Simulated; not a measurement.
**Quasi-harmonic thermodynamics of NaF (Villiaumite, Fm-3m)**

Wanted: α(T), C_P(T) and B(T) of NaF (Villiaumite) in the quasi-harmonic approximation.

Measurements to reproduce:
- volume expansion coefficient 95.1 1e-6/K and heat capacity C_P per formula unit 46.9 J/mol/K near room temperature (given in “High-Throughput Prediction of Finite-Temperature Properties using the Quasi-Harmonic Approximation”, 2016, arXiv:1603.06924)
- volume expansion coefficient 102.6 1e-6/K near room temperature (given in “Descriptors for thermal expansion in solids”, 2017, arXiv:1701.03966)

Method: DFT PBEsol, scalar-relativistic, plane waves, PAW.

### Step 1. The starting structure

Symmetry: Fm-3m, No. 225, cubic system. Conventional cell: a = 4.640 Å, b = 4.640 Å, c = 4.640 Å, α = 90.00°, β = 90.00°, γ = 90.00°. Na has 6 F at 2.32 Å nearest. Nearest to F lie 6 Na at 2.32 Å. Farther neighbours and most contacts between anions are not listed.

### Step 2. Probe on a coarse mesh

Before spending time, one coarse run tells the gap and the pressure of the starting cell.

input.yaml

```yaml
crystal:
  lattice:
    - [0.0, 2.32, 2.32]
    - [2.32, 0.0, 2.32]
    - [2.32, 2.32, 0.0]
  atoms:
    - { symbol: Na, position: [0.0, 0.0, 0.0] }
    - { symbol: F, position: [0.5, 0.5, 0.5] }
kpoints:
  mp_grid: { grid: [6, 6, 6] }
hamiltonian:
  xc: pbesol
scf:
  occupations: { method: gaussian, width: 0.1 }
output:
  forces: true
  stress: true
  eigenvalues: true
```

Run with:

```console
$ dft run input.yaml --threads 4 --pin off --max-ram 16384MiB --backend cpu --events-out ev --progress --plain --runs-dir out
```

Numbers of over 12 decimals in the logs are rounded to 6 here.

The program printed:

```text
Engine: dft, x86_64-unknown-linux-gnu
Pseudopotentials: kind: paw
Pseudopotential: Na, paw, valence charge 9, recommended cutoff 420 eV (normal), Na.paw
Pseudopotential: F, paw, valence charge 7, recommended cutoff 420 eV (normal), F.paw
Functional definition: PBEsol
  exchange = pbesol_x
  correlation = pbesol_c
Crystal: 2 atoms, lattice volume = 24.974 Å³
Basis set: ecut = 420 eV, 531 PW (Γ), exchange–correlation on 48×48×48 points (8 copies of the dense FFT grid, shifted against one another)
Bands: 12, of which v1, the nominal top of the filled ones, is band 8 counted from 1 (7 counted from 0)
Symmetry: 48 space group operations
Space group: Fm-3m (ITA 225), of the structure as read, at distance tolerance 2.9e-5 Å
k-points: 16 of 216
Non-local potential: Na, projectors of the file, l = 0: 3, l = 1: 2, l = 2: 1
Non-local potential: F, projectors of the file, l = 0: 2, l = 1: 2, l = 2: 1
PAW form: soft (Blöchl's): semilocal exchange-correlation on the pseudo side does not see the compensation charge
PAW frozen core: Na, regenerated for the run's functional, and the local potential with it (the file was generated under x = pbe(κ = 0.804, μ = 0.219515), c = pbe(β = 0.066725))
PAW frozen core: F, regenerated for the run's functional, and the local potential with it (the file was generated under x = pbe(κ = 0.804, μ = 0.219515), c = pbe(β = 0.066725))
PAW one-centre angular grid: Na, 110 points (default); XC on 64 Gauss nodes
PAW one-centre angular grid: F, 110 points (default); XC on 64 Gauss nodes
Initial density: superposition of atomic densities (neutral atoms: chi_scale 0, normalization atom), corrected by the library's trained network
Initial wavefunctions: pseudopotential atomic-orbital guess
Functional: x = pbesol(κ = 0.804, μ = 0.123457), c = pbesol(β = 0.046)
SCF iter   1: F=—  HF=-2278.929441 eV  |F-HF|=—  |Δ(HF+E_count)|=         —  Δρ=1.16e-2  dr2=2.03e-2  ethr=1.77e-3  ⟨swp⟩=5.0  Hψ=1041  notcnv=0
preconditioner: auto → none  [insulator: Δε(μ)=6.003 eV  Ē_g=26.064 eV  σ=0.100 eV  W_gap=1.00  n_scr=8 (ndim 8)  ℏωp=27.8 eV  f_vac=0.108  D(μ)=0.00/eV (n_scr^D=0)  ε∞_Penn≈2.1]
SCF iter   2: F=—  HF=-2278.923249 eV  |F-HF|=—  |Δ(HF+E_count)|=   6.19e-3  Δρ=5.09e-3  dr2=3.60e-3  ethr=1.27e-4  ⟨swp⟩=2.0  Hψ=430  notcnv=0
SCF iter   3: F=—  HF=-2278.922148 eV  |F-HF|=—  |Δ(HF+E_count)|=   1.10e-3  Δρ=4.67e-4  dr2=3.42e-5  ethr=2.25e-5  ⟨swp⟩=2.0  Hψ=240  notcnv=0
SCF iter   4: F=—  HF=-2278.922166 eV  |F-HF|=—  |Δ(HF+E_count)|=   1.86e-5  Δρ=1.05e-4  dr2=6.29e-7  ethr=2.14e-7  ⟨swp⟩=2.0  Hψ=320  notcnv=0
SCF iter   5: F=—  HF=-2278.922170 eV  |F-HF|=—  |Δ(HF+E_count)|=   3.03e-6  Δρ=4.76e-5  dr2=3.80e-7  ethr=3.93e-9  ⟨swp⟩=2.0  Hψ=303  notcnv=0
SCF iter   6: F=-2278.922169 eV  HF=-2278.922169 eV  |F-HF|=3.86e-9  |Δ(HF+E_count)|=   8.53e-8  Δρ=6.31e-6  dr2=6.44e-9  ethr=6.25e-10  ⟨swp⟩=3.0  Hψ=664  notcnv=0
SCF 1 converged in 6 iterations: F = -2278.922169 eV  dr2 = 6.44e-9
  greatest PAW one-centre occupation: 0.999 electrons in one spin orbital (limit 2), on the Na atom at site 0 (counted from 0), in its partial waves of l = 0
SCF converged after 6 iterations
Free energy (F): -2278.922169 eV
Harris-Foulkes:  -2278.922169 eV  (|F-HF|=3.86e-9)
Internal energy: -2278.922169 eV  (E = F + TS)
E sigma→0 (E₀):  -2278.922169 eV
Fermi energy:    3.980171 eV
--- Per-component energies (eV) ---
  E_band       = -233.585057
  E_kinetic    = 328.395921
  E_local      = -1693.662173  (includes V_loc(G=0)·N_el)
  E_nonlocal   = 189.809951
  E_hartree    = 599.426499
  E_xc         = -118.070136
  E_vxc        = -152.421677  (∫ρ·V_xc dr)
  E_paw        = -447.010448  (= ΣΔE_a)
  E_vpaw       = -104.564953  (= ΣTr[D̂ρ^β])
  E_aug_tail   = 0.001981  (compensation charges beyond the density's cutoff)
  E_ewald      = -1137.910901
  E_core_change = 0.097136  (= ΣΔE_core)
  E_smearing   = -0.000000  (= −TS)
  E_closure    = -0.000000  (closes the sum)
  Σ components = -2278.922169   (vs F -2278.922169, Δ=0.00e0)
--- Forces (eV/Å), atoms counted from 1 ---
  atom   1  Na    -0.00000000    -0.00000000     0.00000000
  atom   2  F      0.00000000    -0.00000000     0.00000000
  max |Σ_I F_I| component: 4.15e-29 eV/Å
--- Stress (GPa, compression-positive) ---
       -0.338210       0.000000       0.000000
        0.000000      -0.338210       0.000000
       -0.000000      -0.000000      -0.338210
  P = ⅓ Tr σ = -0.3382 GPa (-3.382 kbar)
--- Band table (eV; the first three rows and the last of 16) ---
  k-point 0: bands = [... 4 lower, -17.8846, 0.8984, 0.8984, 0.8984, 7.0601, 19.7041, 19.7041, 19.7041]
  k-point 1: bands = [... 4 lower, -17.5750, 0.4075, 0.8338, 0.8338, 7.9882, 17.1931, 20.1061, 20.1061]
  k-point 2: bands = [... 4 lower, -17.2533, -0.3726, 0.7066, 0.7066, 9.9622, 14.6948, 20.7377, 20.7377]
  k-point 15: bands = [... 4 lower, -17.4995, -0.1956, 0.2434, 0.3652, 13.8819, 13.9465, 15.3895, 18.4807]
```

It took 0.14 s on 4 threads of AMD EPYC 9R45 (Zen 5), shared host; peak memory 0.29 GiB; 0.29 s of CPU time.

A gap read on the k-mesh alone can miss the band edges.

This step gave:

| Property | Result |
| --- | --- |
| pressure | -0.3382 GPa |
| gap on the k-mesh | 6.162 eV |
| volume per atom | 12.49 Å³ |

The start is under -0.34 GPa at this level and looks like an insulator or semiconductor on this mesh.

### Step 3. Finding the static equilibrium

The vibrations must be taken about the equilibrium of this functional, not about the starting cell, so the structure is relaxed.

input.yaml, the sections that differ from step 2:

```yaml
kpoints:
  mp_grid: { grid: [8, 8, 8] }
scf:
  occupations: { method: gaussian, width: 0.02 }
output:
  forces: true
  stress: true
  eigenvalues: true
  write_density: true
  write_potential: true
  elf: true
  volumetric_format: npy
relax:
  adjacent_minimum: "off"
  f_tol: 0.005
  max_steps: 80
  cell: { stress_tol: 0.05 }
# crystal, hamiltonian: as in step 2
```

The program printed:

```text
[...]
Crystal: 2 atoms, lattice volume = 24.974 Å³
Basis set: ecut = 420 eV, 531 PW (Γ), exchange–correlation on 48×48×48 points (8 copies of the dense FFT grid, shifted against one another)
Bands: 12, of which v1, the nominal top of the filled ones, is band 8 counted from 1 (7 counted from 0)
Symmetry: 48 space group operations
[...]
k-points: 29 of 512
[...]
SCF iter   1: F=—  HF=-2278.929262 eV  |F-HF|=—  |Δ(HF+E_count)|=         —  Δρ=1.15e-2  dr2=2.02e-2  ethr=1.77e-3  ⟨swp⟩=5.9  Hψ=1940  notcnv=0
[...]
SCF iter   6: F=-2278.921976 eV  HF=-2278.921976 eV  |F-HF|=5.31e-9  |Δ(HF+E_count)|=   8.38e-8  Δρ=6.99e-6  dr2=8.23e-9  ethr=6.25e-10  ⟨swp⟩=5.0  Hψ=1869  notcnv=0
SCF 1 converged in 6 iterations: F = -2278.921976 eV  dr2 = 8.23e-9
[...]
relax step   1: F+E_penalty+E_count = -2278.92197618 eV  Δ(F+E_penalty+E_count) = +0.000e0 eV  max|allowed force component| = 2.249e-29 eV/Å  Δτ_max = 0.0000 Å  P = -0.340 GPa  Ω = 24.974 Å³  (6 SCF iters, dr2 threshold 1.00e-7 eV, accepted)
Crystal: 2 atoms, lattice volume = 24.913 Å³
[...]
iter 1 solved again at ethr=7.63e-8 eV; its pass at ethr=3.10e-3 eV (dr2=1.22e-5 eV) is discarded
[...]
SCF iter   4: F=-2278.922280 eV  HF=-2278.922280 eV  |F-HF|=4.67e-9  |Δ(HF+E_count)|=   7.83e-8  Δρ=1.61e-5  dr2=3.38e-8  ethr=1.25e-9  ⟨swp⟩=7.9  Hψ=2218  notcnv=0
SCF 2 converged in 4 iterations: F = -2278.922280 eV  dr2 = 3.38e-8
relax step   2: F+E_penalty+E_count = -2278.92227978 eV  Δ(F+E_penalty+E_count) = -3.036e-4 eV  max|allowed force component| = 9.581e-30 eV/Å  Δτ_max = 0.0000 Å  P = -0.208 GPa  Ω = 24.913 Å³  energy of the carried Pulay correction = +1.983e-4 eV  (4 SCF iters, dr2 threshold 2.00e-7 eV, accepted)
Crystal: 2 atoms, lattice volume = 24.816 Å³
[...]
SCF iter   4: F=-2278.922653 eV  HF=-2278.922653 eV  |F-HF|=1.27e-8  |Δ(HF+E_count)|=   1.59e-7  Δρ=2.77e-5  dr2=1.05e-7  ethr=6.77e-10  ⟨swp⟩=5.9  Hψ=1820  notcnv=0
SCF 3 converged in 4 iterations: F = -2278.922653 eV  dr2 = 1.05e-7
relax step   3: F+E_penalty+E_count = -2278.92265322 eV  Δ(F+E_penalty+E_count) = -3.734e-4 eV  max|allowed force component| = 8.033e-29 eV/Å  Δτ_max = 0.0000 Å  P = +0.002 GPa  Ω = 24.816 Å³  energy of the carried Pulay correction = +5.099e-4 eV  (4 SCF iters, dr2 threshold 1.08e-7 eV, accepted)
[...]
SCF iter   1: F=—  HF=-2278.922372 eV  |F-HF|=—  |Δ(HF+E_count)|=         —  Δρ=2.75e-5  dr2=8.75e-8  ethr=4.06e-7  ⟨swp⟩=2.7  Hψ=2813  notcnv=0
eigensolver tolerance schedule: the retry pair's looser diagonalisation over-reported the residual by 741.69 of it (diagonalisation noise at 0.11 of the residual, at the tolerance the schedule requests for it); recorded, not acted on — ethr = c·dr2/N_el stays at c = 1.0e-1
[...]
SCF iter   2: F=—  HF=-2278.922375 eV  |F-HF|=—  |Δ(HF+E_count)|=   3.34e-6  Δρ=1.47e-5  dr2=2.52e-8  ethr=5.47e-10  ⟨swp⟩=2.0  Hψ=580  notcnv=0
[...]
SCF iter   6: F=-2278.922375 eV  HF=-2278.922375 eV  |F-HF|=1.36e-11  |Δ(HF+E_count)|=  2.14e-11  Δρ=3.80e-7  dr2=1.85e-11  ethr=1.00e-12  ⟨swp⟩=3.8  Hψ=1476  notcnv=0
SCF 4 converged in 6 iterations: F = -2278.922375 eV  dr2 = 1.85e-11
relax step   4: F+E_penalty+E_count = -2278.92237499 eV  Δ(F+E_penalty+E_count) = +2.782e-4 eV  max|allowed force component| = 6.482e-29 eV/Å  Δτ_max = 0.0000 Å  P = -0.036 GPa  Ω = 24.816 Å³  stress off target by 3.60e-2 GPa  SCF on the basis re-selected at this cell (its energy is not comparable with the rows above)  (6 SCF iters)
basis re-selected at this cell: Δ(F+E_penalty+E_count) = +2.782e-4 eV, ΔP = -0.038 GPa vs the last step (what re-selecting the basis moved, of the pressure what is left beyond the Pulay correction that the steps carried, after the strain that the cell walked since its last selection, with what the two solves' SCF thresholds leave and, on support functions, any second-order correction that the steps lacked; it is no m [...]
SCF converged after 6 iterations
Free energy (F): -2278.922375 eV
[...]
Internal energy: -2278.922375 eV  (E = F + TS)
E sigma→0 (E₀):  -2278.922375 eV
Fermi energy:    4.042256 eV
[...]
--- Stress (GPa, compression-positive) ---
       -0.036043      -0.000000      -0.000000
       -0.000000      -0.036043      -0.000000
       -0.000000      -0.000000      -0.036043
  P = ⅓ Tr σ = -0.0360 GPa (-0.360 kbar)
--- Band table (eV; the first three rows and the last of 29) ---
  k-point 0: bands = [... 4 lower, -17.8193, 0.9449, 0.9449, 0.9449, 7.1396, 19.7947, 19.7947, 19.7947]
  k-point 1: bands = [... 4 lower, -17.6106, 0.6434, 0.9065, 0.9065, 7.6894, 18.0231, 20.0355, 20.0355]
  k-point 2: bands = [... 4 lower, -17.3360, 0.0320, 0.8148, 0.8148, 9.0091, 15.9338, 20.5707, 20.5707]
  k-point 28: bands = [... 4 lower, -17.3737, 0.0550, 0.0550, 0.3650, 14.0004, 14.0004, 16.1243, 17.7526]
--- Relaxed structure (3 steps of the walk, 3 accepted, 1 SCFs on fresh bases) ---
  F+E_penalty+E_count = -2278.92237499 eV   max|allowed force component| = 6.482e-29 eV/Å   (the final SCF, on the basis selected at the relaxed cell)
  cell:  # Å, volume = 24.8165 Å³
    - [0, 2.315101, 2.315101]
    - [2.315101, 0, 2.315101]
    - [2.315101, 2.315101, 0]
  atoms:
    - { symbol: Na, position: [0, 0, 0] }
    - { symbol: F, position: [0.500000, 0.500000, 0.500000] }
```

It took 0.5 s on 4 threads; peak memory 0.34 GiB; 1.3 s of CPU time.

Step by step:

| step | energy less that of the first step (eV) | largest force component (eV/Å) | pressure (GPa) | volume (Å³) |
| --- | --- | --- | --- | --- |
| 1 | 0.0000 | 0.0000 | -0.34 | 24.97 |
| 2 | -0.0003 | 0.0000 | -0.21 | 24.91 |
| 3 | -0.0007 | 0.0000 | 0.00 | 24.82 |
| 4* | -0.0004 | 0.0000 | -0.04 | 24.82 |

Relaxation steps marked * repeat the geometry before them on a plane-wave basis chosen anew for their cell, so energy and pressure can jump there.

Forces are held to the 48 operations that the run works with; a distortion that breaks them can't arise in this run.

| conventional cell, symmetrised | before | after | change |
| --- | --- | --- | --- |
| a (Å) | 4.640 | 4.630 | -0.2 % |
| b (Å) | 4.640 | 4.630 | -0.2 % |
| c (Å) | 4.640 | 4.630 | -0.2 % |
| volume (Å³/atom) | 12.49 | 12.41 | -0.6 % |

Final coordinates:

```xyz
2
Lattice="0.0000 2.3151 2.3151 2.3151 0.0000 2.3151 2.3151 2.3151 0.0000" Properties=species:S:1:pos:R:3 pbc="T T T"
Na    0.0000    0.0000    0.0000
F     2.3151    2.3151    2.3151
```

This step gave:

```yaml
pressure: -0.03604 GPa
gap_on_the_k_mesh: 6.195 eV
volume_per_atom: 12.41 Å³
```

Valence density in the ac plane of the conventional cell at fractional y = 0.000, with atoms of Na and F within 0.2 Å of it. It is the smooth field of the valence electrons, not physical close to the nuclei.

Ten even steps from '_' (0 e/Å³) to '@' (18 e/Å³), each cell a mean:
```
##--______..--++::______..++
..__________....__________..
____________________________
____________________________
____________________________
::..________--==..________::
**::______..##@@==______..++
++::______..++##--______..--
..__________....__________..
____________________________
____________________________
____________________________
==..________::::..________--
@@==______..++**::______..##
```
Columns run along a (4.6 Å), rows up along c (4.6 Å), edges of the conventional cell, whose origin can differ from the input's. Atoms in or near the plane, at fractional coordinates: Na at (0.00, 0.00), Na at (0.50, 0.50), F at (0.50, 0.00), F at (0.00, 0.50).

Electrostatic potential energy in the ac plane of the conventional cell at fractional y = 0.000, with atoms of Na and F within 0.2 Å of it. With pseudopotentials it is smooth inside the atoms' cores, unlike the true potential.

Ten even steps from '0' (-61 eV) to '9' (8 eV), each cell a mean:
```
03899733499961
57999976899986
99999999999999
99999999999999
89999988899999
46999732589984
34899500289963
34999610389973
68999865799997
99999999999999
99999999999999
88999998999998
25899844699973
02899633489950
```
Columns run along a (4.6 Å; values clipped at the 3rd and 97th percentile), rows up along c (4.6 Å), edges of the conventional cell, whose origin can differ from the input's. Atoms in or near the plane, at fractional coordinates: Na at (0.00, 0.00), Na at (0.50, 0.50), F at (0.50, 0.00), F at (0.00, 0.50).

ELF in the ac plane of the conventional cell at fractional y = 0.000, with atoms of Na and F within 0.2 Å of it. It is the smooth field of the valence electrons, not physical close to the nuclei.

Ten even steps from '_' (0.01) to '@' (0.80), each cell a mean:
```
++##--__**@@@@%%@@@@::..****
**++..__++%%@@@@@@##::__--**
..______::++****++--______..
--::..__________________::::
@@%%++..__..--==::____--##@@
@@@@%%::__++##**##::__++@@@@
**@@@@--..**++--**==__**@@%%
%%@@@@::..****++##--__**@@@@
@@@@##::__--****++..__++%%@@
**++--______....______::++**
__________::::--::..________
==::____--##@@@@%%++..__..--
**##::__++@@@@@@@@%%::__++##
--**==__**@@%%**@@@@--..**++
```
Columns run along a (4.6 Å), rows up along c (4.6 Å), edges of the conventional cell, whose origin can differ from the input's. Atoms in or near the plane, at fractional coordinates: Na at (0.00, 0.00), Na at (0.50, 0.50), F at (0.50, 0.00), F at (0.00, 0.50).

### Step 4. Relaxing to small residual forces and stress

The relaxation is repeated with tighter thresholds on force and stress, since phonons are sensitive to what is left; a change of mesh or smearing in the input moves the cell too.

input.yaml

```yaml
crystal:
  lattice:
    - [0.0, 2.315100898, 2.315100898]
    - [2.315100898, 0.0, 2.315100898]
    - [2.315100898, 2.315100898, 0.0]
  atoms:
    - { symbol: Na, position: [0.0, 0.0, 0.0] }
    - { symbol: F, position: [0.5, 0.5, 0.5] }
kpoints:
  mp_grid: { grid: [8, 8, 8] }
hamiltonian:
  xc: pbesol
scf:
  occupations: { method: fixed }
output:
  forces: true
  stress: true
  eigenvalues: true
relax:
  adjacent_minimum: "off"
  f_tol: 0.001
  max_steps: 60
  cell: { stress_tol: 0.01 }
```

The program printed:

```text
[...]
Crystal: 2 atoms, lattice volume = 24.816 Å³
Basis set: ecut = 420 eV, 531 PW (Γ), exchange–correlation on 48×48×48 points (8 copies of the dense FFT grid, shifted against one another)
Bands: 12, of which v1, the nominal top of the filled ones, is band 8 counted from 1 (7 counted from 0)
Symmetry: 48 space group operations
[...]
k-points: 29 of 512
[...]
k-point 28: bands = [... 4 lower, -17.3675, 0.0591, 0.0591, 0.3693, 14.0096, 14.0096, 16.1365, 17.7651]
--- Relaxed structure (3 steps of the walk, 3 accepted, 1 SCFs on fresh bases) ---
[...]
cell:  # Å, volume = 24.8001 Å³
    - [0, 2.314591, 2.314591]
    - [2.314591, 0, 2.314591]
    - [2.314591, 2.314591, 0]
  atoms:
    - { symbol: Na, position: [0, 0, 0] }
    - { symbol: F, position: [0.5, 0.5, 0.5] }
[key lines of the parts left out:]
SCF converged after 8 iterations
Free energy (F): -2278.922428 eV
Fermi energy:    0.949743 eV
P = ⅓ Tr σ = -0.0036 GPa (-0.036 kbar)
```

It took 0.51 s on 4 threads; peak memory 0.33 GiB.

Little changed from the start: no atom moved by 0.005 Å and no cell edge by 0.1 %.

This step gave:

* pressure: -0.003593 GPa
* gap on the k-mesh: 6.198 eV
* volume per atom: 12.40 Å³

The residual pressure is -0.0036 GPa, small enough for phonons.

(Continued in part 2 of 4.)

[Logs are printed without paths, hosts, clocks, repeated set-up lines and the standing remarks that a program may print on its own settings, such as how far it seeks lower states.]

[Hosts, paths, dates, database ids (printed as entryN), source tags and the programs' standing remarks are cut or masked in the printed files.]

[A step with changed settings may run another functional than the one named; its input shows which.]
